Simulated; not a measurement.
# Zone-boundary phonons of silver at X from its elastic constants: a linear chain of (100) planes

Heat crosses the contact between a silver film and an insulator most easily where the lattice vibrations of the two overlap in frequency. A quick estimate of where silver's acoustic branches end is therefore useful, and elastic constants are often the only data at hand. Along [100] silver is a stack of identical atomic planes. If only neighbouring planes are coupled, which frequencies at the zone-boundary point X follow from the elastic constants alone?

| quantity | symbol | value | unit | origin |
| --- | --- | --- | --- | --- |
| elastic constant C₁₁, ions relaxed, 0 K | $C_{11}$ | 112.6 | GPa | computed [1] |
| elastic constant C₁₂, ions relaxed, 0 K | $C_{12}$ | 80.31 | GPa | computed [1] |
| elastic constant C₄₄, ions relaxed, 0 K | $C_{44}$ | 44.62 | GPa | computed [1] |
| cubic lattice constant | $a$ | 4.1489 | Å | computed [1] |
| mass of Ag | $M$ | 107.87 | u | tabulated atomic mass (natural abundance) |

[1] Computed: unnamed code, DFT PBE, scalar-relativistic, plane waves, PAW; PAW set soft_1.

Constants: $u$ = 1.6605×10⁻²⁷ kg; $c$ = 2.9979×10⁸ m/s.

## A student's solution (contains an error)

The planes are half a cubic lattice constant apart, and the primitive cell holds one atom:

$$d=\frac{a}{2}=\frac{4.1489}{2}=2.074\ \text{Å},\qquad v=\frac{a^3}{4}=\frac{4.1489^3}{4}=17.85\ \text{Å}^3 .$$

A longitudinal wave along [100] has the modulus $C_L=C_{11}=112.6$ GPa. With the density $\rho=M/v$ its velocity is

$$v_L=\sqrt{\frac{C_L}{\rho}}=\sqrt{\frac{112.6\times10^{9}\times17.85\times10^{-30}}{107.87\times1.6605\times10^{-27}}}=3350\ \text{m/s}.$$

At X the wavevector is $q=\pi/d$. Since $\omega=v_Lq$, the wavenumber is

$$\tilde\nu_L=\frac{v_L\,\pi/d}{2\pi c}=\frac{3350\times\pi/(2.074\times10^{-10})}{2\pi\times2.9979\times10^{8}\times100}=269.4\ \text{cm}^{-1},$$

where the factor 100 converts m⁻¹ to cm⁻¹. The transverse modes follow in the same way from $C_{44}$.

## Tutor's comment: the branch must be flat at X

The sound velocity is right. The error is the use of $\omega=v_Lq$ as far as the zone boundary, since that law holds only for waves much longer than the plane spacing.

A sketch of the branch would have shown it. Wavevectors $q$ and $2\pi/d-q$ describe equivalent motions, one travelling each way, so the branch is symmetric about $\pi/d$. A straight line continued to that point would meet its mirror image in a kink, whereas a chain with springs of finite range passes smoothly through that point and is flat there, with zero group velocity.

## From moving planes to elastic constants

For $q$ along [100] all atoms of one plane have the same phase, so the plane moves rigidly. Symmetry separates the motion along [100] from the two equivalent motions across it. Let $u_n$ be the displacement of plane $n$ and $K$ the spring per atom between neighbouring planes. In the harmonic approximation, with farther planes uncoupled,

$$M\ddot u_n=K(u_{n+1}-u_n)-K(u_n-u_{n-1}).$$

Inserting $u_n=A\,e^{i(qnd-\omega t)}$ gives

$$M\omega^2=K\left(2-e^{iqd}-e^{-iqd}\right)=2K(1-\cos qd)=4K\sin^2\frac{qd}{2}.$$

A uniform strain $\varepsilon$ changes each spring's length by $\varepsilon d$. There is one such spring per atom, so equating the energy per atom gives

$$\tfrac12K(\varepsilon d)^2=\tfrac12C\varepsilon^2v,\qquad C=\frac{Kd^2}{v}.$$

For transverse motion $\varepsilon$ is the shear angle, the planes slide by $\varepsilon d$, and $C=C_{44}$.

At small $q$ the sine equals its argument, so $\omega=qd\sqrt{K/M}$ and $v_s=d\sqrt{K/M}=\sqrt{C/\rho}$. At $q=\pi/d$ the sine is 1, and

$$\omega_X=2\sqrt{\frac{K}{M}}=\frac{2v_s}{d}.$$

The straight line gives $\pi v_s/d$, which is too high by the factor $\pi/2$.

## The two frequencies

The longitudinal spring is

$$K_L=\frac{C_Lv}{d^2}=\frac{112.6\times10^{9}\times17.85\times10^{-30}}{(2.074\times10^{-10})^2}=46.73\ \text{N/m},$$

and the corrected wavenumber is

$$\tilde\nu_L=\frac{2\sqrt{K_L/M}}{2\pi c}=\frac{2\sqrt{46.73/(107.87\times1.6605\times10^{-27})}}{2\pi\times2.9979\times10^{8}\times100}=171.5\ \text{cm}^{-1}.$$

For the transverse motion,

$$K_T=\frac{C_{44}v}{d^2}=\frac{44.62\times10^{9}\times17.85\times10^{-30}}{(2.074\times10^{-10})^2}=18.52\ \text{N/m},$$

$$\tilde\nu_T=\frac{2\sqrt{18.52/(107.87\times1.6605\times10^{-27})}}{2\pi\times2.9979\times10^{8}\times100}=108.0\ \text{cm}^{-1}.$$

These two values, the second belonging to a degenerate pair, answer the question.

## Against the full phonon calculation

The reference is a linear-response phonon calculation made directly at X, with the same PBE functional as the elastic constants. The degenerate pair is transverse and the single mode longitudinal.

All computed frequencies at X (computed: unnamed code, DFT PBE, scalar-relativistic, plane waves, PAW; PAW set soft_1):

| mode | frequency (cm⁻¹) |
| --- | --- |
| 1 | 104.8 |
| 2 | 104.8 |
| 3 | 155.0 |

| quantity | this estimate | held against | unit | estimate less reference |
| --- | --- | --- | --- | --- |
| longitudinal mode at X, against the phonon calculation at that wavevector | 171.5 | 155.0 (a) | cm⁻¹ | +16.5 (+10.6 %) |
| transverse mode at X, against the phonon calculation at that wavevector | 108.0 | 104.8 (a) | cm⁻¹ | +3.2 (+3.1 %) |

(a) Full calculation, as in [1].

The runs behind the computed values (settings):

| task | program | k mesh | q mesh or supercell | cutoff | occupations | volume an atom (Å³) | gap on the mesh (eV) |
| --- | --- | --- | --- | --- | --- | --- | --- |
| elastic | unnamed code | 22×22×22 | none | 420 eV | fermi-dirac 0.15 eV | 17.854 | none |
| phonons by linear response | unnamed code | 24×24×24 | 8×8×8 | 420 eV | methfessel-paxton 0.2 eV | 17.886 | none |

Both estimates are high. The full phonon calculation also gives the sound velocities, as the slopes of its branches along [100] at long wavelengths. Its transverse slope is about 3 % lower than the one that follows from $C_{44}$, which accounts for practically the whole transverse excess. Its longitudinal slope agrees with $v_L$, so the longitudinal excess must come from the shape of the branch between long waves and X.

## Why the longitudinal mode is overestimated

Let $K_n$ couple each plane to the $n$-th plane on either side. A strain changes the length of that spring by $n\varepsilon d$, so the elastic constant measures $\sum n^2K_n$. At X, planes an even number of steps apart move together, and only odd $n$ contribute to the frequency. The estimate therefore exceeds the true $M\omega_X^2$ by

$$4\,(4K_2+8K_3+16K_4+\dots).$$

The longitudinal excess corresponds to nearly a fifth of the estimated $M\omega_X^2$. A positive $K_2$ of only about a twentieth of $K_L$ would be enough to produce it.

The elastic constants themselves suggest where such a spring comes from. Central pair forces in an unstressed crystal with every atom at an inversion centre require $C_{12}=C_{44}$, the Cauchy relation. Here $C_{12}-C_{44}=80.31-44.62=35.69$ GPa. Suppose the difference comes from an energy that depends on how crowded each atom is by its neighbours, as is reasonable in a metal bound by its conduction electrons. In a cubic crystal the crowding changes, to first order, only with the volume. Such an energy adds equally to $C_{11}$ and $C_{12}$ and nothing to $C_{44}$, so it supplies about a third of $C_{11}$.

In a longitudinal wave the crowding at plane $n$ changes with $u_{n+1}-u_{n-1}$. An energy quadratic in this difference is a positive spring $K_2$, and it vanishes at X, where the two planes move together. This argument gives the right sign and overshoots the size, a third against the fifth required. It also explains why the transverse estimate fares better, since sliding planes leave the crowding unchanged to first order.

For silver, then, the nearest-plane chain serves well for the transverse modes and gives the longitudinal one about a tenth too high. In general the method fails where coupling reaches over many planes, or where a mode softens at the zone boundary without a trace in the elastic constants.

## The next calculation

The next step is to displace one (100) plane in a cell elongated along [100] and to compute the forces on all the other planes. Each force divided by the displacement gives a $K_n$ directly, once along [100] and once across it. Using these springs in place of the single one would lower the longitudinal frequency at X clearly and the transverse one slightly, if at all.

Wall times in the study that this comes from, which may hold more runs than are used here (PBE, Ag, 1 atom, cutoff 420 eV), on shared hosts:

| run | k-mesh | q-mesh | dense mesh | hardware | runs | wall time |
| --- | --- | --- | --- | --- | --- | --- |
| cell relaxation | 12×12×12 | – | – | 1 × NVIDIA GB200 (shared by up to 2 runs) with 16 threads of Arm Neoverse V2 | 1 | 2.3 s |
| DFPT phonons and electron-phonon coupling | 24×24×24 | 8×8×8 | 40×40×40 | 1 × NVIDIA GB200 (shared by up to 2 runs) with 16 threads of Arm Neoverse V2 | 1 | 2.6 min |
| cell relaxation | 22×22×22 | – | – | 4 threads of Intel Xeon at 2.50GHz (Skylake/Cascade Lake) | 2 | 12 to 13 s each |
| elastic constants | 22×22×22 | – | – | 4 threads of Intel Xeon at 2.50GHz (Skylake/Cascade Lake) | 1 | 81 s |

[Starting structures of one or more of these runs were taken from the Crystallography Open Database.]
